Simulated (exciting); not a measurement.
# Core excitons at the O K edge of Al2O3 (Corundum), part 2 of 2

How far do the exchange and direct terms reshape the O K edge of Al2O3 (Corundum)?

exciting sodium; X-ray absorption, core-level Bethe-Salpeter equation, exchange and statically screened direct term, Tamm-Dancoff, all-electron LAPW+lo PBE.

So far. Step 6 (Exchange alone): Maxima (height): 7.5 eV (0.61) and 8.9 eV (0.81). The spectrum differs from the independent-particle run by 4 % r.m.s. Step 7 (Direct term alone): Maxima (height): 1.3 eV (1.05). The spectrum differs from the singlet run by 6 % r.m.s. The highest maximum lies at 1.3 eV (1.05), against 1.4 eV (1.00).

## 9. Ground state with other settings

Level of this step: all-electron LAPW+lo DFT, PBE, ZORA valence, Dirac core, self-consistent field (exciting).

In this try the input is made faulty on purpose, to show what that does.

Input file input.xml:

```
<input>
  <title>Al2O3</title>
  <structure speciespath="." autormt="false" epslat="1.0e-5">
    <crystal>
      <basevect>4.4980206073 2.5969334084 8.1860416070</basevect>
      <basevect>-4.4980206073 2.5969334084 8.1860416070</basevect>
      <basevect>0.0000000000 -5.1938668170 8.1860416070</basevect>
    </crystal>
    <species speciesfile="Al.xml" rmt="1.970">
      <atom coord="0.8521600000 0.8521600000 0.8521600000"/>
      <atom coord="0.6478400000 0.6478400000 0.6478400000"/>
      <atom coord="0.1478400000 0.1478400000 0.1478400000"/>
      <atom coord="0.3521600000 0.3521600000 0.3521600000"/>
    </species>
    <species speciesfile="O.xml" rmt="1.429">
      <atom coord="0.0566800000 0.7500000000 0.4433200000"/>
      <atom coord="0.7500000000 0.4433200000 0.0566800000"/>
      <atom coord="0.4433200000 0.0566800000 0.7500000000"/>
      <atom coord="0.9433200000 0.2500000000 0.5566800000"/>
      <atom coord="0.2500000000 0.5566800000 0.9433200000"/>
      <atom coord="0.5566800000 0.9433200000 0.2500000000"/>
    </species>
  </structure>
  <groundstate do="fromscratch" xctype="GGA_PBE" ngridk="3 3 3" rgkmax="6.5" gmaxvr="14" nempty="8" swidth="0.001" maxscl="3" epsengy="1e-5"/>
</input>
```

Input file SPECIES.xml, added lines:

```
<lo l="L">  <!-- L = 0, 1, 2 -->
  <wf matchingOrder="0" trialEnergy="0.1500" searchE="false"/>
  <wf matchingOrder="1" trialEnergy="0.1500" searchE="false"/>
  <wf matchingOrder="0" trialEnergy="0.9000" searchE="false"/>
</lo>
```

Run with:

```
> OMP_NUM_THREADS=1 mpirun -n 4 exciting
```

Numbers of over 12 decimals in the logs are rounded to 6 here.

What it wrote:

```text
EXCITING SODIUM started
********************************************************************************
* Ground-state run starting from atomic densities                              *
********************************************************************************
+ Starting initialization                                                      +
[... lattice and species ...]
 Spin treatment                             :    spin-unpolarised
 Number of Bravais lattice symmetries       :      12
 Number of crystal symmetries               :      12
 k-point grid                               :       3    3    3
 Total number of k-points                   :       6
 k-point set is reduced with crystal symmetries
 R^MT_min * |G+k|_max (rgkmax)              :       6.50000000
 Species with R^MT_min                      :       2 (O)
 Maximum |G+k| for APW functions            :       4.54863541
 Maximum |G| for potential and density      :      14.00000000
 G-vector grid sizes                        :      45    45    45
 Total number of G-vectors                  :   26569
 Maximum angular momentum used for
     APW functions                          :       8
     computing H and O matrix elements      :       8
     potential and density                  :       8
     inner part of muffin-tin               :       2
 Total nuclear charge                       :    -100.00000000
 Total electronic charge                    :     100.00000000
 Total core charge                          :      28.00000000
 Total valence charge                       :      72.00000000
 Number of empty states                     :       8
 Total number of valence states             :      45
 Maximum Hamiltonian size                   :    1071
 Maximum number of plane-waves              :     929
 Total number of local-orbitals             :     142
 Exchange-correlation type                  :      20
     Perdew-Burke-Ernzerhof, Phys. Rev. Lett. 77, 3865 (1996)
     Generalised gradient approximation (GGA)
 Smearing scheme                            :    Gaussian
 Smearing width                             :       0.00100000
 Using multisecant Broyden potential mixing
+ Ending initialization                                                        +
********************************************************************************
* Groundstate module started                                                   *
********************************************************************************
 Output level for this task is set to normal
+ Self-consistent loop started                                                 +
 Density and potential initialised from atomic data
+ SCF iteration number :    1                                                  +
 Total energy                               :     -1435.44848757
[...]
Fermi energy                               :         0.30767817
 Kinetic energy                             :      1424.58521766
 Coulomb energy                             :     -2725.06548732
 Exchange energy                            :      -123.42640707
 Correlation energy                         :        -3.71698725
 DOS at Fermi energy (states/Ha/cell)       :         0.00000000
 Electron charges :
     core                                   :        28.00000000
     core leakage                           :         0.00650021
     valence                                :        72.00000000
     interstitial                           :        14.95970912
     charge in muffin-tin spheres :
[...]
total charge in muffin-tins            :        85.04029088
     total charge                           :       100.00000000
 Estimated fundamental gap                  :         0.24977735
        valence-band maximum at    1      0.0000  0.0000  0.0000
     conduction-band minimum at    1      0.0000  0.0000  0.0000
 RMS change in effective potential (target) :  0.852297      ( 0.100000E-05)
 Absolute change in total energy   (target) :   7.82482      ( 0.100000E-04)
 Charge distance                   (target) :  0.313720E-01  ( 0.100000E-04)
+ Reached self-consistent loops maximum :    3                                 +
 Total energy                               :     -1424.56994444
 _______________________________________________________________
 Fermi energy                               :         0.32590685
 Kinetic energy                             :      1425.02281064
 Coulomb energy                             :     -2722.84680130
 Exchange energy                            :      -123.01830813
 Correlation energy                         :        -3.72764565
 DOS at Fermi energy (states/Ha/cell)       :         0.00000000
 Electron charges :
     core                                   :        28.00000000
     core leakage                           :         0.00641385
     valence                                :        72.00000000
     interstitial                           :        15.40546545
     charge in muffin-tin spheres :
[...]
atom     3    Al          :        10.96793635
                  atom     4    Al          :        10.96793635
[...]
atom     9     O          :         6.78713153
                  atom    10     O          :         6.78713153
     total charge in muffin-tins            :        84.59453455
     total charge                           :       100.00000000
 Estimated fundamental gap                  :         0.23469317
        valence-band maximum at    1      0.0000  0.0000  0.0000
     conduction-band minimum at    1      0.0000  0.0000  0.0000
+ Self-consistent loop stopped                                                 +
 STATE.OUT is written
********************************************************************************
* Groundstate module stopped                                                   *
********************************************************************************
 Total time spent (seconds)                 :        21.92
- CAUTION! Warnings have been written in file WARNING.OUT !                    -
| EXCITING SODIUM stopped                                                      =
```

Wall time 22 s (4 MPI ranks of Arm Neoverse V1, shared host).

The run stopped without converging, so none of its numbers is a property of the system.

The fault put into the input: the self-consistent loop is cut at three steps.

## 10. From independent particles to the full kernel

```
      level  curve passes 0.15 (eV)  highest maximum (eV)  its height
         IP                     2.7                   8.8        0.80
        RPA                     2.8                   8.9        0.81
direct only                    -0.5                   1.3        1.05
    singlet                    -0.4                   1.4        1.00
```

```
E (eV)    IP   RPA  direct only  singlet
  -3.0  0.01  0.01         0.03     0.03
  -2.0  0.01  0.01         0.04     0.04
  -1.0  0.01  0.01         0.09     0.09
   0.0  0.02  0.02         0.32     0.29
   1.0  0.04  0.04         0.96     0.87
   2.0  0.08  0.08         0.78     0.79
   3.0  0.19  0.18         0.61     0.62
   4.0  0.33  0.31         0.56     0.58
   5.0  0.36  0.34         0.45     0.47
   6.0  0.44  0.42         0.35     0.38
   7.0  0.58  0.55         0.27     0.29
   8.0  0.61  0.60         0.15     0.16
   9.0  0.79  0.81         0.10     0.10
  10.0  0.50  0.54         0.09     0.09
  11.0  0.26  0.28         0.08     0.08
  12.0  0.20  0.21         0.07     0.08
  13.0  0.14  0.15         0.09     0.09
  14.0  0.17  0.17         0.07     0.08
```

## 11. Results

| Property | Result |
| --- | --- |
| absorber and edge | O K, atom 5 |
| surroundings | 2 Al at 1.85 Å and 2 Al at 1.97 Å (4-fold, site symmetry 2) |
| first bright state | -0.08 eV from the Kohn–Sham onset, on this mesh |
| highest maximum | 1.4 eV |
| cost of the BSE run | 12 min on 4 MPI ranks of Arm Neoverse V1, shared host; the last task ran on as many threads |

In words: Is a core exciton bound? Undecided on this mesh: the first bright state (over 5 % of the brightest) lies at -0.08 eV from the Kohn–Sham onset and at -0.53 eV from the lowest bare transition of its own mesh; weaker or dark states reach down to -0.76 eV. Exchange alone changes the independent-particle spectrum by 4 % r.m.s. Leaving exchange out of the full kernel changes the spectrum by 6 % r.m.s. A mesh of 27 points doesn't converge binding energies, and fine structure above the first lines is partly noise of the mesh. The kernel cutoff is low for a compact core orbital, so the effect of exchange is a lower bound. The zero comes from the unshifted 3×3×3 ground-state mesh; it is exact only where the band minimum lies on that mesh. The Kohn–Sham onset, 510 eV, is no photon energy: the scale needs a rigid shift. No quasiparticle correction widens the gap or stretches the bands. Vibrations and energy-dependent lifetimes are left out. The structure is a published determination, not relaxed.

[Banner, clock and machine lines of the logs are left out without a mark of their own.]

[Logs are printed without paths, hosts, clocks, repeated set-up lines and the standing remarks that a program may print on its own settings, such as how far it seeks lower states.]

[Hosts, paths, dates, database ids (printed as entryN), source tags and the programs' standing remarks are cut or masked in the printed files.]
